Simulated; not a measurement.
# Charge state +1 of V_Sr in SrCl2 (Fm-3m)

One charge state (+1) of a vacancy in SrCl2 (Fm-3m), run in a cell of 54 host atoms with 1 Sr taken out.

Program: an electronic-structure code. Level of theory: plane-wave PAW DFT, PBEsol; relaxation and single points of a defect supercell at fixed charge in a uniform background. Results are calculated unless marked as measured.

**1. The structure**

The cell holds 53 atoms: 17 Sr and 36 Cl. Cell: a = 9.769 Å, b = 14.653 Å, c = 14.653 Å, α = 60.0°, β = 60.0°, γ = 60.0°. It derives from SrCl2 (space group Fm-3m). Nearest the centre at fractional (0.500, 0.333, 0.667): Cl8 at 2.99 Å, Cl5 at 2.99 Å, Cl42 at 2.99 Å, Cl32 at 2.99 Å, Cl18 at 2.99 Å, Cl14 at 2.99 Å, Cl36 at 2.99 Å, Cl44 at 2.99 Å. The cell carries charge +1.

As a file:

```xyz
53
Lattice="0.0000 6.9077 6.9077 10.3615 0.0000 10.3615 10.3615 10.3615 0.0000" Properties=species:S:1:pos:R:3 pbc="T T T"
Sr    0.0000    0.0000    0.0000
Cl    5.1807    5.1807    5.1807
Cl    1.7269    1.7269    1.7269
Sr    3.4538    3.4538    0.0000
Cl    8.6346    8.6346    5.1807
Cl    5.1807    5.1807    1.7269
Sr    6.9077    6.9077    0.0000
Cl   12.0884   12.0884    5.1807
Cl    8.6346    8.6346    1.7269
Sr    3.4538    0.0000    3.4538
Cl    8.6346    5.1807    8.6346
Cl    5.1807    1.7269    5.1807
Sr    6.9077    3.4538    3.4538
Cl   12.0884    8.6346    8.6346
Cl    8.6346    5.1807    5.1807
Sr   10.3615    6.9077    3.4538
Cl   15.5422   12.0884    8.6346
Cl   12.0884    8.6346    5.1807
Sr    6.9077    0.0000    6.9077
Cl   12.0884    5.1807   12.0884
Cl    8.6346    1.7269    8.6346
Sr   10.3615    3.4538    6.9077
Cl   15.5422    8.6346   12.0884
Cl   12.0884    5.1807    8.6346
Sr   13.8153    6.9077    6.9077
Cl   18.9961   12.0884   12.0884
Cl   15.5422    8.6346    8.6346
Sr    0.0000    3.4538    3.4538
Cl    5.1807    8.6346    8.6346
Cl    1.7269    5.1807    5.1807
Sr    3.4538    6.9077    3.4538
Cl    8.6346   12.0884    8.6346
Cl    5.1807    8.6346    5.1807
Sr    6.9077   10.3615    3.4538
Cl   12.0884   15.5422    8.6346
Cl    8.6346   12.0884    5.1807
Sr    3.4538    3.4538    6.9077
Cl    8.6346    8.6346   12.0884
Cl    5.1807    5.1807    8.6346
Sr    6.9077    6.9077    6.9077
Cl   12.0884   12.0884   12.0884
Cl    8.6346    8.6346    8.6346
Cl   15.5422   15.5422   12.0884
Cl   12.0884   12.0884    8.6346
Sr    6.9077    3.4538   10.3615
Cl   12.0884    8.6346   15.5422
Cl    8.6346    5.1807   12.0884
Sr   10.3615    6.9077   10.3615
Cl   15.5422   12.0884   15.5422
Cl   12.0884    8.6346   12.0884
Sr   13.8153   10.3615   10.3615
Cl   18.9961   15.5422   15.5422
Cl   15.5422   12.0884   12.0884
```

Screening for the image-charge correction: ε∞ = 3.02, ε0 = 7.80, from a response run on this crystal (DFPT, PBEsol) at that run's own cell.

The cell's shortest repeat is 9.8 Å.

The run is spin-polarised, with the moment locked to 1 μB.

**2. Relaxation, PBEsol**

Random displacements of about 0.05 Å break the site symmetry at the start, so that the relaxation can reach a distorted minimum if there is one. Forces are taken at one point at (¼, ¼, ¼). The cell holds 1 electron fewer than the neutral one, with a uniform background that keeps it neutral on the whole. The electron count is odd, so at least one spin is unpaired; this run locks the moment at 1 μB.

File qp1_M1.relax/input.yaml:

```yaml
crystal:
  lattice:
    - [0.0, 3.45382961, 3.45382961]
    - [3.45382961, 0.0, 3.45382961]
    - [3.45382961, 3.45382961, 0.0]
  atoms:
    - { symbol: Sr, position: [0.0, 0.0, 0.0] }
    - { symbol: Cl, position: [0.75, 0.75, 0.75] }
    - { symbol: Cl, position: [0.25, 0.25, 0.25] }
  supercell: [2, 3, 3]
  defects: [{ vacancy: 42 }]
total_charge: 1
basis:
  ecutwfc: 420
  xc_grid: 2
hamiltonian:
  xc: pbesol
kpoints:
  mp_grid: { grid: [1, 1, 1], shift: [0.25, 0.25, 0.25] }
magnetization:
  spin_polarized: true
  initial_magnetization: 1
  spin_locking: { lock_magnetization: hard }
scf:
  occupations: { method: fixed }
  max_iter: 100
output:
  forces: true
  charged_corrections: { epsilon: 3.02, static_epsilon: 7.8 }
relax:
  f_tol: 0.02
  max_steps: 80
  random_displacement: { amplitude: 0.05, seed: 9479 }
checkpoint:
  write: "../qp1_M1.relax.run"
  compress: false
  write_wavefunctions: true
  write_every: 100000
```

Run with:

```sh
$ dft run input.yaml --threads 4 --pin off --max-ram 14131MiB --backend cpu --events-out ev --progress --plain --runs-dir out
```

Numbers of over 12 decimals in the logs are rounded to 6 here.

What it wrote:

```text
[... repeated set-up lines and file paths are left out, and long positions are rounded to six places ...]
Engine: dft, aarch64-unknown-linux-gnu
Pseudopotentials: kind: paw
Pseudopotential: Sr, paw, valence charge 10, recommended cutoff 420 eV (normal), Sr.paw
Pseudopotential: Cl, paw, valence charge 7, recommended cutoff 420 eV (normal), Cl.paw
Functional definition: PBEsol
  exchange = pbesol_x
  correlation = pbesol_c
Crystal: 53 atoms, lattice volume = 1483.219 Å³
Basis set: ecut = 420 eV, 29085 PW (Γ), exchange–correlation on 144×200×200 points (8 copies of the dense FFT grid, shifted against one another)
Bands: 264, of which v1, the nominal top of the filled ones, is band 211 counted from 1 (210 counted from 0)
Symmetry: 1 space group operations
k-points: 1
Non-local potential: Sr, projectors of the file, l = 0: 3, l = 1: 2, l = 2: 2
Non-local potential: Cl, projectors of the file, l = 0: 2, l = 1: 2, l = 2: 2
PAW form: soft (Blöchl's): semilocal exchange-correlation on the pseudo side does not see the compensation charge
PAW frozen core: Sr, regenerated for the run's functional, and the local potential with it (the file was generated under x = pbe(κ = 0.804, μ = 0.219515), c = pbe(β = 0.066725))
PAW frozen core: Cl, regenerated for the run's functional, and the local potential with it (the file was generated under x = pbe(κ = 0.804, μ = 0.219515), c = pbe(β = 0.066725))
PAW one-centre angular grid: Sr, 110 points (default); XC on 64 Gauss nodes
PAW one-centre angular grid: Cl, 110 points (default); XC on 64 Gauss nodes
Initial density: superposition of atomic densities (chi_scale 0.1, normalization cell, long waves kept (reshape's long-wave potential 0.39 eV rms))
Starting moments: Σ|m| = 1 μB on 53 of 53 sites
Initial wavefunctions: pseudopotential atomic-orbital guess
Functional: x = pbesol(κ = 0.804, μ = 0.123457), c = pbesol(β = 0.046)
SCF iter   1: F=—  HF=-97712.631289 eV  |F-HF|=—  |Δ(HF+E_count)|=         —  Δρ=2.44e-2 (↑2.27e-2 ↓2.44e-2)  dr2=7.57e1  dr2_m=6.80e-2  M=1.000 μB ∫|m|=1.028 μB  β_m=0.30  ethr=3.10e-3  ⟨swp⟩=9.0  Hψ=2002  notcnv=0  defer=100
preconditioner: auto → Resta (q_TF=auto, 2.212 Å⁻¹)  ε∞=3.8  [insulator: Δε(μ)=0.015 eV  Ē_g=9.789 eV  n_scr=280 (ndim 8)  ℏωp=16.3 eV  f_vac=0.021  ε∞_Penn≈3.8]
spin=Collinear: Resta preconditioning applied to the charge; magnetization (m = ρ↑ − ρ↓) channel mixes plain (no charge-response kernel on spin).
SCF iter   2: F=—  HF=-97696.464420 eV  |F-HF|=—  |Δ(HF+E_count)|=    1.62e1  Δρ=1.57e-2 (↑1.41e-2 ↓1.57e-2)  dr2=3.24e1  dr2_m=5.81e-2  M=1.000 μB ∫|m|=1.025 μB  β_m=0.51  ethr=3.10e-3  ⟨swp⟩=4.0  Hψ=931  notcnv=0  defer=100
SCF iter   3: F=—  HF=-97689.935866 eV  |F-HF|=—  |Δ(HF+E_count)|=    6.53e0  Δρ=1.81e-2 (↑1.22e-2 ↓1.81e-2)  dr2=4.13e1  dr2_m=2.76e-1  M=1.000 μB ∫|m|=1.251 μB  β_m=0.42  ethr=3.10e-3  ⟨swp⟩=4.0  Hψ=1317  notcnv=0  defer=103
SCF iter   4: F=—  HF=-97687.152141 eV  |F-HF|=—  |Δ(HF+E_count)|=    2.78e0  Δρ=1.42e-2 (↑9.82e-3 ↓1.42e-2)  dr2=2.48e1  dr2_m=1.67e-1  M=1.000 μB ∫|m|=1.118 μB  β_m=0.36  ethr=3.10e-3  ⟨swp⟩=2.5  Hψ=795  notcnv=0  defer=103
SCF iter   5: F=—  HF=-97685.815557 eV  |F-HF|=—  |Δ(HF+E_count)|=    1.34e0  Δρ=7.95e-3 (↑6.45e-3 ↓7.95e-3)  dr2=6.88e0  dr2_m=3.68e-2  M=1.000 μB ∫|m|=1.125 μB  β_m=0.43  ethr=3.10e-3  ⟨swp⟩=1.5  Hψ=569  notcnv=0  defer=102
SCF iter   6: F=—  HF=-97685.309971 eV  |F-HF|=—  |Δ(HF+E_count)|=   5.06e-1  Δρ=6.41e-3 (↑3.88e-3 ↓6.41e-3)  dr2=3.54e0  dr2_m=4.77e-2  M=1.000 μB ∫|m|=1.120 μB  β_m=0.51  ethr=1.63e-3  ⟨swp⟩=2.0  Hψ=441  notcnv=0  defer=102
SCF iter   7: F=—  HF=-97685.296625 eV  |F-HF|=—  |Δ(HF+E_count)|=   1.33e-2  Δρ=6.95e-3 (↑4.63e-3 ↓6.95e-3)  dr2=5.60e0  dr2_m=4.32e-2  M=1.000 μB ∫|m|=1.087 μB  β_m=0.44  ethr=8.40e-4  ⟨swp⟩=2.5  Hψ=693  notcnv=0  defer=103
SCF iter   8: F=—  HF=-97685.375504 eV  |F-HF|=—  |Δ(HF+E_count)|=   7.89e-2  Δρ=8.27e-3 (↑7.16e-3 ↓8.27e-3)  dr2=9.98e0  dr2_m=3.01e-2  M=1.000 μB ∫|m|=1.073 μB  β_m=0.31  ethr=8.40e-4  ⟨swp⟩=2.0  Hψ=511  notcnv=0  defer=103
SCF iter   9: F=—  HF=-97685.077040 eV  |F-HF|=—  |Δ(HF+E_count)|=   2.98e-1  Δρ=4.85e-3 (↑3.13e-3 ↓4.85e-3)  dr2=2.19e0  dr2_m=2.01e-2  M=1.000 μB ∫|m|=1.158 μB  β_m=0.27  ethr=8.40e-4  ⟨swp⟩=1.5  Hψ=507  notcnv=0  defer=102
SCF iter  10: F=—  HF=-97684.989098 eV  |F-HF|=—  |Δ(HF+E_count)|=   8.79e-2  Δρ=2.03e-3 (↑1.48e-3 ↓2.03e-3)  dr2=4.50e-1  dr2_m=4.62e-3  M=1.000 μB ∫|m|=1.157 μB  β_m=0.30  ethr=5.21e-4  ⟨swp⟩=1.0  Hψ=438  notcnv=0  defer=102
SCF iter  11: F=—  HF=-97684.986219 eV  |F-HF|=—  |Δ(HF+E_count)|=   2.88e-3  Δρ=1.58e-3 (↑9.39e-4 ↓1.58e-3)  dr2=1.35e-1  dr2_m=6.51e-3  M=1.000 μB ∫|m|=1.207 μB  β_m=0.30  ethr=1.07e-4  ⟨swp⟩=2.5  Hψ=448  notcnv=0  defer=103
SCF iter  12: F=—  HF=-97685.002843 eV  |F-HF|=—  |Δ(HF+E_count)|=   1.66e-2  Δρ=1.24e-3 (↑7.08e-4 ↓1.24e-3)  dr2=8.00e-2  dr2_m=3.29e-3  M=1.000 μB ∫|m|=1.217 μB  β_m=0.29  ethr=3.21e-5  ⟨swp⟩=2.0  Hψ=510  notcnv=0  defer=103
SCF iter  13: F=—  HF=-97685.008142 eV  |F-HF|=—  |Δ(HF+E_count)|=   5.30e-3  Δρ=6.16e-4 (↑5.09e-4 ↓6.16e-4)  dr2=1.92e-2  dr2_m=1.42e-3  M=1.000 μB ∫|m|=1.253 μB  β_m=0.44  ethr=1.90e-5  ⟨swp⟩=1.5  Hψ=439  notcnv=0  defer=103
SCF iter  14: F=—  HF=-97685.021854 eV  |F-HF|=—  |Δ(HF+E_count)|=   1.37e-2  Δρ=3.88e-4 (↑2.90e-4 ↓3.88e-4)  dr2=1.09e-2  dr2_m=4.41e-4  M=1.000 μB ∫|m|=1.294 μB  β_m=0.42  ethr=4.56e-6  ⟨swp⟩=3.0  Hψ=662  notcnv=0  defer=103
SCF iter  15: F=—  HF=-97685.025856 eV  |F-HF|=—  |Δ(HF+E_count)|=   4.00e-3  Δρ=5.17e-4 (↑1.80e-4 ↓5.17e-4)  dr2=1.05e-2  dr2_m=9.84e-4  M=1.000 μB ∫|m|=1.338 μB  β_m=0.36  ethr=2.60e-6  ⟨swp⟩=2.0  Hψ=537  notcnv=0  defer=103
SCF iter  16: F=—  HF=-97685.028126 eV  |F-HF|=—  |Δ(HF+E_count)|=   2.27e-3  Δρ=2.58e-4 (↑2.58e-4 ↓2.06e-4)  dr2=6.04e-3  dr2_m=2.62e-4  M=1.000 μB ∫|m|=1.354 μB  β_m=0.35  ethr=2.49e-6  ⟨swp⟩=2.0  Hψ=522  notcnv=0  defer=103
SCF iter  17: F=—  HF=-97685.028956 eV  |F-HF|=—  |Δ(HF+E_count)|=   8.30e-4  Δρ=2.26e-4 (↑1.09e-4 ↓2.26e-4)  dr2=2.84e-3  dr2_m=1.80e-4  M=1.000 μB ∫|m|=1.364 μB  β_m=0.33  ethr=1.44e-6  ⟨swp⟩=1.5  Hψ=529  notcnv=0  defer=103
SCF iter  18: F=—  HF=-97685.029268 eV  |F-HF|=—  |Δ(HF+E_count)|=   3.12e-4  Δρ=1.42e-4 (↑1.12e-4 ↓1.42e-4)  dr2=2.97e-4  dr2_m=1.81e-4  M=1.000 μB ∫|m|=1.379 μB  β_m=0.52  ethr=6.75e-7  ⟨swp⟩=1.0  Hψ=438  notcnv=0  defer=103
SCF iter  19: F=—  HF=-97685.029807 eV  |F-HF|=—  |Δ(HF+E_count)|=   5.39e-4  Δρ=1.47e-4 (↑1.07e-4 ↓1.47e-4)  dr2=2.69e-4  dr2_m=1.97e-4  M=1.000 μB ∫|m|=1.406 μB  β_m=0.76  ethr=7.06e-8  ⟨swp⟩=2.0  Hψ=706  notcnv=0  defer=103
[...]
iter 13 did not close the SCF: its close was put off for a magnetic moment that had not settled (scf_convergence_deferred on its scf_iter line)
SCF iter  13: F=-97685.249857 eV  HF=-97685.249857 eV  |F-HF|=1.32e-8  |Δ(HF+E_count)|=   4.28e-9  Δρ=8.98e-7 (↑6.68e-7 ↓8.98e-7)  dr2=2.54e-8  dr2_m=5.12e-9  M=1.000 μB ∫|m|=1.817 μB  β_m=0.49  ethr=1.28e-11  ⟨swp⟩=2.0  Hψ=1289  notcnv=0
iter 14 did not close the SCF: its close was put off for a magnetic moment that had not settled (scf_convergence_deferred on its scf_iter line)
SCF iter  14: F=-97685.249857 eV  HF=-97685.249857 eV  |F-HF|=9.66e-9  |Δ(HF+E_count)|=   5.30e-9  Δρ=8.03e-7 (↑5.73e-7 ↓8.03e-7)  dr2=1.73e-8  dr2_m=5.05e-9  M=1.000 μB ∫|m|=1.817 μB  β_m=0.51  ethr=6.03e-12  ⟨swp⟩=1.0  Hψ=1348  notcnv=0
iter 15 did not close the SCF: its close was put off for a magnetic moment that had not settled (scf_convergence_deferred on its scf_iter line)
SCF iter  15: F=-97685.249857 eV  HF=-97685.249857 eV  |F-HF|=1.75e-8  |Δ(HF+E_count)|=   5.60e-9  Δρ=6.06e-7 (↑6.06e-7 ↓5.25e-7)  dr2=2.31e-8  dr2_m=2.38e-9  M=1.000 μB ∫|m|=1.817 μB  β_m=0.47  ethr=4.12e-12  ⟨swp⟩=1.0  Hψ=1221  notcnv=0
iter 16 did not close the SCF: its close was put off for a magnetic moment that had not settled (scf_convergence_deferred on its scf_iter line)
SCF iter  16: F=-97685.249857 eV  HF=-97685.249857 eV  |F-HF|=3.83e-8  |Δ(HF+E_count)|=   2.65e-9  Δρ=9.08e-7 (↑2.47e-7 ↓9.08e-7)  dr2=4.47e-8  dr2_m=2.85e-9  M=1.000 μB ∫|m|=1.817 μB  β_m=0.37  ethr=4.12e-12  ⟨swp⟩=1.0  Hψ=1100  notcnv=0
iter 17 did not close the SCF: its close was put off for a magnetic moment that had not settled (scf_convergence_deferred on its scf_iter line)
SCF iter  17: F=-97685.249857 eV  HF=-97685.249857 eV  |F-HF|=1.22e-8  |Δ(HF+E_count)|=    0.00e0  Δρ=5.45e-7 (↑2.95e-7 ↓5.45e-7)  dr2=1.56e-8  dr2_m=1.45e-9  M=1.000 μB ∫|m|=1.817 μB  β_m=0.33  ethr=4.12e-12  ⟨swp⟩=1.0  Hψ=1017  notcnv=0
iter 18 did not close the SCF: its close was put off for a magnetic moment that had not settled (scf_convergence_deferred on its scf_iter line)
SCF iter  18: F=-97685.249857 eV  HF=-97685.249857 eV  |F-HF|=1.14e-9  |Δ(HF+E_count)|=  1.02e-10  Δρ=2.90e-7 (↑2.11e-7 ↓2.90e-7)  dr2=1.38e-9  dr2_m=6.97e-10  M=1.000 μB ∫|m|=1.817 μB  β_m=0.55  ethr=3.70e-12  ⟨swp⟩=1.0  Hψ=974  notcnv=0
SCF iter  19: F=-97685.249857 eV  HF=-97685.249857 eV  |F-HF|=1.66e-9  |Δ(HF+E_count)|=   2.75e-9  Δρ=2.17e-7 (↑1.76e-7 ↓2.17e-7)  dr2=2.79e-9  dr2_m=3.05e-10  M=1.000 μB ∫|m|=1.817 μB  ethr=1.00e-12  ⟨swp⟩=1.0  Hψ=1247  notcnv=0
SCF 5 converged in 19 iterations: F = -97685.249857 eV  dr2 = 2.79e-9
relax step   5: F+E_penalty+E_count = -97685.24985749 eV  Δ(F+E_penalty+E_count) = -7.201e-4 eV  max|allowed force component| = 2.368e-3 eV/Å  Δτ_max = 0.0064 Å  (19 SCF iters, accepted)
NSCF: frozen V_eff on 1 k-points
the band table was solved once a step of the walk had ended and its energy, with any forces and stress, was formed, with the checks that follow a solve (2782 applications of the Hamiltonian). They found nothing against the state; [...]
SCF converged after 19 iterations
Stability checked in part: among states of this total moment the steps that led to this state did not find it unstable. No probe was made; neither looks for a lower state of another moment (fixed_total_moment; see scf.lower_state_search)
Magnetization: 1.0000 μB (211.0000 up, 210.0000 down)
Absolute magnetization: 1.8139 μB (∫|ρ↑−ρ↓|, with the PAW one-centre terms)
Spin contamination: 0.3422 ħ² per cell (⟨S²⟩ above its minimum at these occupations)
Per-site moments (μB) at R_I (Å): [(0.000145291, 1.229857), (0.011907, 1.227205), (0.013206, 1.231785), [... 50 left out ...]
Free energy (F): -97685.249857 eV
Harris-Foulkes:  -97685.249857 eV  (|F-HF|=1.66e-9)
Internal energy: -97685.249857 eV  (E = F + TS)
E sigma→0 (E₀):  -97685.249857 eV
Fermi energy:    2.839705 (↑ 2.834346, ↓ 2.839705) eV
--- Per-component energies (eV) ---
  E_band       = -2576.699927
  E_kinetic    = 9954.106766
  E_local      = -20995.352669  (includes V_loc(G=0)·N_el)
  E_nonlocal   = 4496.428598
  E_hartree    = 5848.450513
  E_xc         = -6734.879033
  E_vxc        = -7117.323269  (∫ρ·V_xc dr)
  E_paw        = -68061.269275  (= ΣΔE_a)
  E_vpaw       = -611.463477  (= ΣTr[D̂ρ^β])
  E_aug_tail   = 0.003382  (compensation charges beyond the density's cutoff)
  E_ewald      = -22197.845601
  E_core_change = 5.107462  (= ΣΔE_core)
  E_smearing   = -0.000000  (= −TS)
  E_closure    = 0.000000  (closes the sum)
  E_deformation_potential = 11.510756  (in the stress; not in F)
  Σ components = -97685.249857   (vs F -97685.249857, Δ=0.00e0)
--- Forces (eV/Å), atoms counted from 1 ---
  atom   1  Sr     0.00057637     0.00016593    -0.00075474
  atom   2  Cl     0.00063927    -0.00052107     0.00016392
  [... 2 atoms left out ...]
  atom   5  Cl    -0.00062634    -0.00051003    -0.00076022
  [... 2 atoms left out ...]
  atom   8  Cl     0.00076999     0.00031359     0.00012240
  [... 5 atoms left out ...]
  atom  14  Cl     0.00187725    -0.00043102     0.00139346
  [... 3 atoms left out ...]
  atom  18  Cl     0.00029099    -0.00028821    -0.00053162
  [... 13 atoms left out ...]
  atom  32  Cl    -0.00116354     0.00017631     0.00007411
  [... 3 atoms left out ...]
  atom  36  Cl    -0.00102983     0.00005991    -0.00026519
  [... 5 atoms left out ...]
  atom  42  Cl    -0.00236736     0.00032494     0.00053359
  [... 1 atom left out ...]
  atom  44  Cl     0.00101194    -0.00009137     0.00052158
  [... 3 atoms left out ...]
  atom  48  Sr    -0.00071689     0.00135021    -0.00124352
  [... 2 atoms left out ...]
  atom  51  Sr    -0.00067231    -0.00095312    -0.00145571
  [... 2 atoms left out ...]
  max |Σ_I F_I| component: 1.56e-5 eV/Å
--- Charged-cell corrections in eV (Makov–Payne, q = +1.000 e, ε = 7.800) ---
  F (periodic)     = -97685.249857  (uncorrected; the corrections below are reported, never added to it)
  E_corr1          = +0.226979  (monopole, q²α_M/2εL)
  F Makov-Payne    = -97685.022878  (F + E_corr1; no measured alignment; for a localised charge, not one spread in a band: unchecked)
  no potential alignment in this run, which stands beside a crystal: run the host's input off dft write-host-input, and read the two finished runs by dft place-levels (neither reads a slab, a wire or a sheet, whose cell leaves a vacuum)
--- Band table (eV) ---
  k-point 0 ↑: bands = ["-29.7374", "-29.7366", "-29.7147", "-29.7135", [... 256 left out ...] "10.3595", "10.3715", "10.4211", "10.4635"]
  k-point 0 ↓: bands = ["-29.7375", "-29.7368", "-29.7147", "-29.7132", [... 256 left out ...] "10.3647", "10.3748", "10.4257", "10.4673"]
--- Relaxed structure (5 steps of the walk, 5 accepted, 0 SCFs on fresh bases) ---
  F+E_penalty+E_count = -97685.24985749 eV   max|allowed force component| = 2.368e-3 eV/Å
  atoms:
    - { symbol: Sr, position: [-0.000529, 0.000567, -0.000346] }
    - { symbol: Cl, position: [0.373885, 0.250458, 0.249936] }
    [... 2 atoms left out ...]
    - { symbol: Cl, position: [0.372450, 0.249351, 0.582057] }
    [... 2 atoms left out ...]
    - { symbol: Cl, position: [0.372513, 0.247662, 0.921430] }
    [... 5 atoms left out ...]
    - { symbol: Cl, position: [0.372575, 0.588606, 0.580363] }
    [... 3 atoms left out ...]
    - { symbol: Cl, position: [0.119997, 0.418049, 0.750722] }
    [... 13 atoms left out ...]
    - { symbol: Cl, position: [0.880520, 0.249959, 0.582657] }
    [... 3 atoms left out ...]
    - { symbol: Cl, position: [0.625332, 0.078802, 0.753143] }
    [... 5 atoms left out ...]
    - { symbol: Cl, position: [0.625180, 0.420552, 0.411528] }
    [... 1 atom left out ...]
    - { symbol: Cl, position: [0.630556, 0.417738, 0.750482] }
    [... 3 atoms left out ...]
    - { symbol: Sr, position: [0.498415, 0.666378, 0.334340] }
    [... 2 atoms left out ...]
    - { symbol: Sr, position: [0.499319, 0.665315, 0.667084] }
    [... 2 atoms left out ...]
```

The job ended after 8.2 min (4 threads of Arm Neoverse V2, shared host; peak memory 4.1 GiB; 32 min of CPU time).

The steps of the relaxation:

```
step  energy less that of the first step (eV)  largest force component (eV/Å)
   1                                   0.0000                          0.3282
   2                                  -0.1917                          0.0697
   3                                  -0.2080                          0.0382
   4                                  -0.2091                          0.0314
   5                                  -0.2098                          0.0024
```

The atoms that moved most (Å, from the sites as typed, ahead of the random displacement, the mean shift of all atoms taken out):

```
atom      dx      dy      dz  length
Cl44   0.013   0.049   0.048   0.070
Cl42  -0.016  -0.046   0.040   0.064
Cl36  -0.018   0.040  -0.046   0.064
 Cl8   0.022   0.038  -0.043   0.061
Cl14   0.021  -0.042   0.037   0.059
Cl32  -0.011   0.037   0.037   0.053
 Cl5  -0.023  -0.025  -0.026   0.043
Cl18   0.019  -0.022  -0.021   0.036
```

The largest force component ends at 0.0024 eV/Å, within the tolerance of 0.02 eV/Å. The energy fell by 0.21 eV, counted from the randomly displaced start.

Neighbours of the ideal centre at the end:

```
atom  distance (Å)
Cl18         3.031
 Cl5         3.034
Cl32         3.035
Cl36         3.045
 Cl8         3.048
Cl42         3.053
Cl44         3.054
Cl14         3.054
```

[end of part 1 of 2]

[Logs are printed without paths, hosts, clocks, repeated set-up lines and the standing remarks that a program may print on its own settings, such as how far it seeks lower states.]

[Hosts, paths, dates, database ids (printed as entryN), source tags and the programs' standing remarks are cut or masked in the printed files.]

[A defect's name tells the site on which it was built; relaxed atoms can leave that site.]

[For some hosts the program warned that the k-mesh of the response run may be too coarse for force constants and the static dielectric constant; such warnings are not shown here.]
